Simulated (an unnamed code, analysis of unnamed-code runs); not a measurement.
# V_S (site 2) (0) in a 126-atom cell of SrAl2S4 (Cccm), part 2 of 2

One charge state (0) of a vacancy in SrAl2S4 (Cccm), run in a cell of 126 host atoms with 1 S taken out.

unnamed code; plane-wave PAW DFT, PBEsol; relaxation and single points of a defect supercell.

So far: The structure; Relaxing the atoms, PBEsol.

## Step 3: Single point on the relaxed structure

Level of this step: plane-wave PAW DFT, PBEsol; single point of a neutral defect supercell on the structure relaxed with PBEsol (unnamed code).

This run also reports how far each state near the gap is spread.

q0.point/input.yaml

```yaml
crystal:
  checkpoint: "../q0.relax_smeared.run"
  host: checkpoint
basis:
  ecutwfc: 420
  xc_grid: 2
hamiltonian:
  xc: pbesol
kpoints:
  mp_grid: { grid: [1, 1, 1] }
scf:
  occupations: { method: fermi_dirac, width: 0.01 }
  max_iter: 60
output:
  forces: true
  eigenvalues: true
  charged_corrections:
    epsilon: [5.15, 4.65, 4.64]
    static_epsilon: [9.32, 8.46, 7.92]
    defect_position: [0.333333, 0.5, 0.834862]
  eigenstates: { localisation: true }
  populations: true
  band_densities: [{ bands: [v1, v1] }, { bands: [c1, c1] }]
  write_density: true
  write_potential: true
  volumetric_format: npy
checkpoint:
  read: "../q0.relax_smeared.run"
  write: "../q0.point.run"
  compress: false
  write_wavefunctions: false
  write_every: 100000
```

Started as:

```bash
$ dft run input.yaml --threads 4 --pin off --max-ram 7536MiB --backend cpu --events-out ev --progress --plain --runs-dir out
```

Numbers of over 12 decimals in the logs are rounded to 6 here.

Output:

```text
[...]
crystal.checkpoint: the structure is that of <dir>, a `relax` run, at its step 6: its result, under pbesol at a charge of 0 e; 125 atoms read, 0 with a starting moment; crystal.structure_sha256 for this input is
[...]
Crystal: 125 atoms, lattice volume = 2874.853 Å³
Basis set: ecut = 420 eV, 56257 PW (Γ), exchange–correlation on 240×240×144 points (8 copies of the dense FFT grid, shifted against one another)
Bands: 482, of which v1, the nominal top of the filled ones, is band 357 counted from 1 (356 counted from 0)
Symmetry: 1 space group operations
[...]
k-points: 1
[...]
SCF iter   1: F=—  HF=-144752.207229 eV  |F-HF|=—  |Δ(HF+E_count)|=         —  Δρ=9.64e-7  dr2=4.31e-8  ethr=1.91e-11  ⟨swp⟩=6.0  Hψ=1181  notcnv=0
[...]
SCF iter   2: F=-144752.207229 eV  HF=-144752.207229 eV  |F-HF|=2.33e-8  |Δ(HF+E_count)|=   2.19e-8  Δρ=5.75e-7  dr2=1.57e-8  ethr=6.04e-12  ⟨swp⟩=8.0  Hψ=2679  notcnv=0
SCF 1 converged in 2 iterations: F = -144752.207229 eV  dr2 = 1.57e-8
[...]
SCF converged after 2 iterations
Free energy (F): -144752.207229 eV
[...]
Internal energy: -144752.207229 eV  (E = F + TS)
E sigma→0 (E₀):  -144752.207229 eV
Fermi energy:    6.665663 eV
[...]
--- Forces (eV/Å), atoms counted from 1 ---
  atom   1  Sr    -0.00050576    -0.00000759     0.00061116
  atom   2  Sr     0.00078738     0.00019528    -0.00079373
  [... 13 atoms left out ...]
  atom  16  Sr     0.00095046    -0.00188555     0.00067551
  atom  17  Al    -0.00152230    -0.00000802    -0.00283734
  [... 3 atoms left out ...]
  atom  21  S     -0.00013403    -0.00070680     0.00090171
  [... 5 atoms left out ...]
  atom  27  S     -0.00106364     0.00102967    -0.00020008
  [... 30 atoms left out ...]
  atom  58  Sr    -0.00103819     0.00233422     0.00186199
  [... 1 atom left out ...]
  atom  60  Al     0.00336628    -0.00157837    -0.00334877
  [... 1 atom left out ...]
  atom  62  Al     0.00037424    -0.00036793    -0.00008998
  [... 1 atom left out ...]
  atom  64  S      0.00029937     0.00001882     0.00222373
  [... 3 atoms left out ...]
  atom  68  S     -0.00026304     0.00088963     0.00113617
  [... 13 atoms left out ...]
  atom  82  S     -0.00023116     0.00015466    -0.00005573
  [... 43 atoms left out ...]
  max |Σ_I F_I| component: 5.49e-5 eV/Å
--- Band table (eV) ---
[...]
--- Löwdin populations: 125 sites ---
  site symbol       q [e]
     0     Sr      8.3192
     1     Sr      8.3183
  [... 13 atoms left out ...]
    15     Sr      8.3159
    16     Al      2.7343
  [... 3 atoms left out ...]
    20      S      6.5811
  [... 5 atoms left out ...]
    26      S      6.5752
  [... 30 atoms left out ...]
    57     Sr      8.3159
  [... 1 atom left out ...]
    59     Al      2.7341
  [... 1 atom left out ...]
    61     Al      2.4469
  [... 1 atom left out ...]
    63      S      6.5813
  [... 3 atoms left out ...]
    67      S      6.5996
  [... 13 atoms left out ...]
    81      S      6.5752
  [... 43 atoms left out ...]
  spilling = 0.012373 (of n_electrons = 714.000000)
--- Band densities, each state counted as filled ---
  window                                       electrons  max residual (eV)  cut levels
  bands: [v1, v1]                               2.000000             2.9e-9           0
  bands: [c1, c1]                               2.000000             3.2e-5           0
```

Run time: 19 s. Hardware: 4 threads of Intel Xeon 6975P-C (Granite Rapids), shared host; peak memory 3.7 GiB.

From eigenstates.tsv, first k-point; energies on the run's zero. The participation number counts the atoms that a state is spread over, of 125; bands count from 0.

```tsv
spin	band	energy (eV)	occupation	participation	largest share on	share
both	351	4.286	2.00	36.5	S96	0.05
both	352	4.314	2.00	74.5	S83	0.02
both	353	4.320	2.00	61.4	S40	0.03
both	354	4.337	2.00	42.8	S10	0.03
both	355	4.347	2.00	43.8	S68	0.05
both	356	5.317	2.00	6.3	Al17	0.25
both	357	8.014	0.00	10.5	Al17	0.20
both	358	8.202	0.00	90.0	Sr99	0.02
both	359	8.251	0.00	32.7	Al17	0.10
both	360	8.270	0.00	91.8	Sr98	0.03
both	361	8.311	0.00	120.8	Sr99	0.01
```

Under PBEsol at the zone centre alone, the highest filled state is spread over 6 of 125 atoms, and the lowest empty one, 2.70 eV above it, is spread over 11 of 125 atoms.

Valence electrons by atom (Löwdin), nearest atoms first, with the excess over far atoms of the same element, which can also hold differences between inequivalent host sites (the log counts sites from 0):

```tsv
atom	distance from the centre (Å)	electrons	excess
Al60	2.10	2.734	0.286
Al17	2.11	2.734	0.286
Sr58	3.19	8.316	-0.002
Sr16	3.20	8.316	-0.002
S82	3.40	6.575	0.002
S27	3.41	6.575	0.003
S68	3.56	6.600	0.027
S64	3.66	6.581	0.009
```

Smooth density of the highest filled band in the ac plane at fractional y = 0.500, through the centre, with atoms of Sr and S within 0.45 Å of it.

Ten steps, logarithmic in the rise over the least value, from '0' (0.00 Å⁻³) to '9' (0.15 Å⁻³), each cell a mean:
```
00000000003579998752000000000000000000000000
00000000014689999763000000000000000000000000
00000000024678998764100000000000000000000000
00000000024567877654100000000000000000000000
00000000024556666543100000000000000000000000
00001320013444444433110221000000000000000000
00001211202233333321021221000000000000000000
00000001101222222211011000000000000000000000
00000000001111111110000000000000000000000000
00000000000000000000000000000000000000000000
00000000000000000000000000000000000000000000
00000000000000000000000000000000000000000000
00000000000100000110000000000000000000000000
00000000000000000000000000000000000000000000
00000000000011221000000000000000000000000000
00000000000134444210000000000000000000000000
00000000001346776421000000000000000000000000
00000000001358997531000000000000000000000000
00000000000247997410010000000001000000000010
02100000000024444100000000011011100000000111
12100000000258997410000000012001000000000010
11000000000147886410000000001000000000000000
00000000000013442100000000000000000000000000
00000000001356776530000000000000000000000000
```
Columns run along a (17.9 Å), rows up along c (10.4 Å). Atoms in or near the plane, at fractional coordinates: Sr at (0.17, 0.25), Sr at (0.16, 0.75), S at (0.00, 0.17), S at (0.00, 0.84), Sr at (0.50, 0.25), Sr at (0.51, 0.75), S at (0.33, 0.18), Sr at (0.83, 0.25), Sr at (0.83, 0.75), S at (0.67, 0.17), S at (0.67, 0.84).

Smooth density of the lowest empty band in the ac plane at fractional y = 0.500, through the centre, with atoms of Sr and S within 0.45 Å of it.

Ten steps, logarithmic in the rise over the least value, from '0' (-0.95 × 1e-3 Å⁻³) to '9' (5.80 × 1e-3 Å⁻³), each cell a mean:
```
55555566666888678886666655555555555555555655
66555566668998679997666655556555655555556655
66655566678998679998756655566655655555556655
66655566689998668999766655566655555555555555
56566666689987667899866666656555555555555555
55667876678876667888766787665555555555555555
55678986667776566777676897665555555555555555
56667766666766556676666777665555555555555555
55666665566666556666655666665555555555555555
55666655567766556776655566665555555555555555
55665555567766556777655556665555555555555555
55555666566665556666556665555555556555565555
55556666666655555566666666555555555555555555
55556666666665556666666666555555555555555555
55556666666665556666666665555555555555555555
55556667666655555566667665555555555555555555
55556677665555555555667765555555555555555555
55555666555555555555556665555555555555555565
56655667665555555556677665566566655555555666
56655667766555036556777655566566555555555666
66655566766556666566676655566655555555555555
66655566666555665556666555566655555555555555
55555566766566556656676555555555555555555555
55555566666676667766676655555555555555555555
```
Columns run along a (17.9 Å), rows up along c (10.4 Å). Atoms in or near the plane, at fractional coordinates: Sr at (0.17, 0.25), Sr at (0.16, 0.75), S at (0.00, 0.17), S at (0.00, 0.84), Sr at (0.50, 0.25), Sr at (0.51, 0.75), S at (0.33, 0.18), Sr at (0.83, 0.25), Sr at (0.83, 0.75), S at (0.67, 0.17), S at (0.67, 0.84).

Electrostatic potential energy in the ac plane at fractional y = 0.500, through the centre, with atoms of Sr and S within 0.45 Å of it. With pseudopotentials it is smooth inside the atoms' cores, unlike the true potential.

Ten even steps from '0' (-83 eV) to '9' (10 eV), each cell a mean:
```
99999999999999999999999999999999999999999999
89999999999999999999999999999889999999999998
57999999999999999999999999986568999999999986
65899987899999999999987899985657999888899965
56899731489999999999731489985557998522689975
78998500069999999998500069998789997200389997
99998600279999999999610179999999998300489999
99999864689999999999864689999999999755799999
99999998999999999999998999999999999988999999
99999999999999999999999999999999999999999999
99988999998899999988999998899999989999998999
99877999997789999878999987789999878999987899
99988999998889999888999987899999888999987899
99999999999999999999999999999999999999999999
99999999999999999999999999999999999999999999
99999987899999999999887899999999999878899999
99999841379999999998621589999999998522689999
99999610058999889998300179999999997200389999
67999710058997557998400289996668998300489986
65899875689986666999855789975657999755799975
56899998999996557999988999985557999988999975
78999999999998889999999999997679999999999997
99999999999999999999999999999999999999999999
99999999999999999999999999999999999999999999
```
Columns run along a (17.9 Å; values clipped at the 3rd and 97th percentile), rows up along c (10.4 Å). Atoms in or near the plane, at fractional coordinates: Sr at (0.17, 0.25), Sr at (0.16, 0.75), S at (0.00, 0.17), S at (0.00, 0.84), Sr at (0.50, 0.25), Sr at (0.51, 0.75), S at (0.33, 0.18), Sr at (0.83, 0.25), Sr at (0.83, 0.75), S at (0.67, 0.17), S at (0.67, 0.84).

From the caveats of place-levels on the PBEsol run of this state at the zone centre alone, each cut to its opening words:

- charge 0: its only k-point is the zone centre, where a defect's energies can be off by tenths of an eV or more
- charge 0: its displacements don't fall off away from the defect: farther atoms stand 0.013 Å off the host's places

## Step 4: What came out

| Property | Result |
| --- | --- |
| charge | 0 |
| total moment | none, the run has no spin polarisation |
| energy gained in the first finished relaxation of this state as set up | 3.79 eV, from the randomly displaced start |
| largest displacement from the ideal sites | 0.19 Å |
| atoms nearest to the centre | Al 2.10, Al 2.11, Sr 3.19, Sr 3.20, S 3.40, S 3.41 Å |
| highest filled state at the first k-point | spread over 6 of 125 atoms |
| lowest empty state at the first k-point | 2.70 eV above it, spread over 11 of 125 atoms |

In words: At charge 0 the cell relaxes by 3.79 eV from its start (a figure that depends in part on that start) in its first finished relaxation; after the last one (PBEsol) atoms stand up to 0.19 Å from the ideal sites; at the first k-point the highest filled state is spread over 6 of 125 atoms and the lowest empty one lies 2.70 eV above it. place-levels (PBEsol) holds charge 0 at 0 μB, and puts (+1/0) at 1.01 eV above the valence top, with a gap of 3.80 eV. The energy fell by 3.790 eV from the randomly displaced start; against the sites as typed, Al60 ends farthest off, by 0.19 Å, once the mean shift is taken out. Keep in mind: sampling at the zone centre alone can move energies of charged and open-shell states by tenths of an eV or more in cells of this size; PBEsol makes the gap too small and tends to spread out bound carriers.

[Logs are printed without paths, hosts, clocks, repeated set-up lines and the standing remarks that a program may print on its own settings, such as how far it seeks lower states.]

[Hosts, paths, dates, database ids (printed as entryN), source tags and the programs' standing remarks are cut or masked in the printed files.]

[A defect's name tells the site on which it was built; relaxed atoms can leave that site.]

[For some hosts the program warned that the k-mesh of the response run may be too coarse for force constants and the static dielectric constant; such warnings are not shown here.]
